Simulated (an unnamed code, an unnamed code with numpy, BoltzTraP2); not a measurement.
# SrGaGeH: deformation potentials from strained cells, part 2 of 2

What does a small strain do to the gap and valleys of SrGaGeH? The cell was relaxed beforehand at this level; its volume lies 9.0 % under that of the starting entry.

unnamed code; DFT LDA, scalar-relativistic, plane waves, PAW.

So far. Step 5 (Strained cell: uniform, -0.5 %): The pressure is 0.95 GPa.

**9. Strained cell: along z, -0.5 %**

The opposite sign, so that central differences cancel the even orders.

The cell differs from the one that the last finished run ended in (c 4.808 → 4.760 Å).

Input file input.yaml:

```yaml
crystal:
  lattice:
    - [4.1522960496, 0.0, 0.0]
    - [-2.0761480248, 3.595993863, 0.0]
    - [0.0, 0.0, 4.7603792286]
  atoms:
    - { symbol: Sr, position: [0.3333333333, 0.6666666667, -0.0039450062] }
    - { symbol: Ga, position: [0.0, 0.0, 0.5534867155] }
    - { symbol: Ge, position: [0.6666666667, 0.3333333333, 0.4339873791] }
    - { symbol: H, position: [0.0, 0.0, 0.9150709115] }
kpoints:
  mp_grid: { grid: [9, 9, 6] }
hamiltonian:
  xc: lda
scf:
  occupations: { method: gaussian, width: 0.01 }
  n_extra_bands: 7
output:
  forces: true
  stress: true
  eigenvalues: true
  eigenstates:
    kpoints:
      - [0.5, 0.5, 0.0]
      - [0.0, 0.5, 0.0]
      - [0.5, 0.0, 0.0]
      - [0.0, 0.0, 0.5]
      - [0.0, 0.0, 0.0]
      - [0.0, 0.0, 0.5]
  write_potential: true
  volumetric_format: npy
relax:
  adjacent_minimum: "off"
  f_tol: 0.002
  max_steps: 30
```

Run with:

```console
> dft run input.yaml --threads 2 --pin off --max-ram 5120MiB --backend cpu --events-out ev --progress --plain --runs-dir out
```

Numbers of over 12 decimals in the logs are rounded to 6 here.

The log of the run:

```text
[...]
Crystal: 4 atoms, lattice volume = 71.080 Å³
Basis set: ecut = 420 eV, 1353 PW (Γ)
Bands: 26, of which v1, the nominal top of the filled ones, is band 19 counted from 1 (18 counted from 0)
Symmetry: 6 space group operations
[...]
k-points: 62 of 486 (time reversal used)
[...]
--- Relaxed structure (6 steps of the walk, 5 accepted, 0 SCFs on fresh bases) ---
  F+E_penalty+E_count = -11384.89485696 eV   max|allowed force component| = 2.186e-4 eV/Å
  atoms:
    - { symbol: Sr, position: [0.333333, 0.666667, -0.00425055] }
    - { symbol: Ga, position: [0, 0, 0.553045] }
    - { symbol: Ge, position: [0.666667, 0.333333, 0.433720] }
    - { symbol: H, position: [1.4906309203362137e-19, 0, 0.916085] }
[key lines of the parts left out:]
SCF converged after 2 iterations
Free energy (F): -11384.894857 eV
Fermi energy:    9.617857 eV
P = ⅓ Tr σ = 0.1968 GPa (1.968 kbar)
```

The job ended after 33 s (2 threads of Arm Neoverse V2, shared host; peak memory 0.45 GiB).

From the run's Fermi level; bands 1 to 19 are filled. Levels at the listed points:

```
 k1   k2   k3  band 17 (eV)  band 18 (eV)  band 19 (eV)  band 20 (eV)  band 21 (eV)  band 22 (eV)
0.5  0.5    0        -3.699        -2.075        -1.144        0.1505         1.543         2.732
  0  0.5    0        -3.699        -2.075        -1.144        0.1505         1.543         2.732
0.5    0    0        -3.699        -2.075        -1.144        0.1505         1.543         2.732
  0    0  0.5       -0.4574       -0.4574        -0.171         0.273         1.381         1.381
  0    0    0        -2.085        -1.089        -1.089        0.4157         3.153         3.153
  0    0  0.5       -0.4574       -0.4574        -0.171         0.273         1.381         1.381
```

**10. Deformation potentials**

Levels of different cells share no zero. Differences between bands need none; single edges are taken against the potential at the nuclei and a deep semicore band.

This step: DFT LDA, scalar-relativistic, plane waves, PAW (unnamed code with numpy post-processing).

Numbers from this step:

```
modulus for uniform scaling (Voigt)     : 61.5 GPa
conduction volume potential             : 2.487 eV, from the deepest semicore band
valence volume potential                : 2.618 eV, from the deepest semicore band
longitudinal constants                  : 154.6, 154.6, 69.9 GPa, along x, y and z of the run's Cartesian frame, ions relaxed
effective acoustic potentials           : 4.38, 2.5 eV, electrons and holes, as the scattering model takes them: the volume part, with a shear part where a uniaxial potential or b and d were obtained; below cubic symmetry the r.m.s. over the strain directions that were run, each counted once
bulk modulus                            : 52.6 GPa
volume deformation potential of the gap : -0.131 eV, dE_gap/dlnV
pressure coefficient of the gap         : -31.7 meV/GPa
```

Central differences at +-0.005; hydro per unit volume strain; mean over a degenerate set; potential at the nuclei: smooth potential under a Gaussian of 0.2 Å, mean over atoms; neither reference gives absolute potentials. Deformation, by row:

```
strain        band  point  kx (Å⁻¹)  ky (Å⁻¹)  kz (Å⁻¹)  dE/d(strain), from the electrostatic potential at the nuclei (eV)  the same from the deepest semicore band (eV)  lowest branch less the mean (eV)  highest branch less the mean (eV)
 hydro  conduction      M    -0.757     0.437         0                                                               0.03                                         2.487                                 -                                  -
 hydro  conduction      A         0         0    -0.657                                                             -5.942                                        -3.485                                 -                                  -
 hydro  conduction      Γ         0         0         0                                                              -2.82                                        -0.363                                 -                                  -
 hydro     valence      A         0         0    -0.657                                                              0.161                                         2.618                                 -                                  -
    xx  conduction      M    -0.757     0.437         0                                                              1.286                                         3.221                                 -                                  -
    xx  conduction      M         0    -0.874         0                                                             -5.083                                        -3.147                                 -                                  -
    xx  conduction      A         0         0    -0.657                                                             -9.807                                        -7.871                                 -                                  -
    xx  conduction      Γ         0         0         0                                                             -5.897                                        -3.961                                 -                                  -
    xx     valence      A         0         0    -0.657                                                              1.411                                         3.347                                 -                                  -
    zz  conduction      M    -0.757     0.437         0                                                              1.803                                         5.303                                 -                                  -
    zz  conduction      A         0         0    -0.657                                                              1.851                                         5.351                                 -                                  -
    zz  conduction      Γ         0         0         0                                                              3.378                                         6.878                                 -                                  -
    zz     valence      A         0         0    -0.657                                                             -2.379                                         1.121                                 -                                  -
```

One per cent more volume, by uniform scaling, moves the gap of 0.34 eV by -1 meV.

**11. Summary of results**

| Item | Value |
| --- | --- |
| modulus for uniform scaling (Voigt) | 61.5 GPa |
| conduction volume potential | 2.487 eV, from the deepest semicore band |
| valence volume potential | 2.618 eV, from the deepest semicore band |
| longitudinal constants | 154.6, 154.6, 69.9 GPa, along x, y and z of the run's Cartesian frame, ions relaxed |
| effective acoustic potentials | 4.38, 2.5 eV, electrons and holes, as the scattering model takes them: the volume part, with a shear part where a uniaxial potential or b and d were obtained; below cubic symmetry the r.m.s. over the strain directions that were run, each counted once |
| bulk modulus | 52.6 GPa |
| volume deformation potential of the gap | -0.131 eV, dE_gap/dlnV |
| pressure coefficient of the gap | -31.7 meV/GPa |

**Reading.** The gap changes by -0.13 eV per unit of uniform volume strain, and by -32 meV per GPa of hydrostatic pressure. The gap hardly moves with uniform scaling of the cell. Pressure strains the axes unevenly, so the pressure coefficient follows from the strain along each axis and is not the volume potential over the bulk modulus. Differences between bands need no reference. Shifts of a single edge depend on the reference, and neither one used here is absolute. The order of the valleys is fragile: by their volume potentials in LDA the A valley drops below the M valley at a volume change of about +2.1 %, while the starting entry lies at +9.9 %, beyond that point. Spin–orbit coupling is left out, which can shift and split bands of the heavier elements. Below cubic symmetry pressure strains the axes unequally, so the pressure coefficient is built from the potentials along the axes and differs from −a/B.

[Launcher and loader lines and one remark on files are left out of these logs.]

[Logs are printed without paths, hosts, clocks, repeated set-up lines and the standing remarks that a program may print on its own settings, such as how far it seeks lower states.]

[Hosts, paths, dates, database ids (printed as entryN), source tags and the programs' standing remarks are cut or masked in the printed files.]
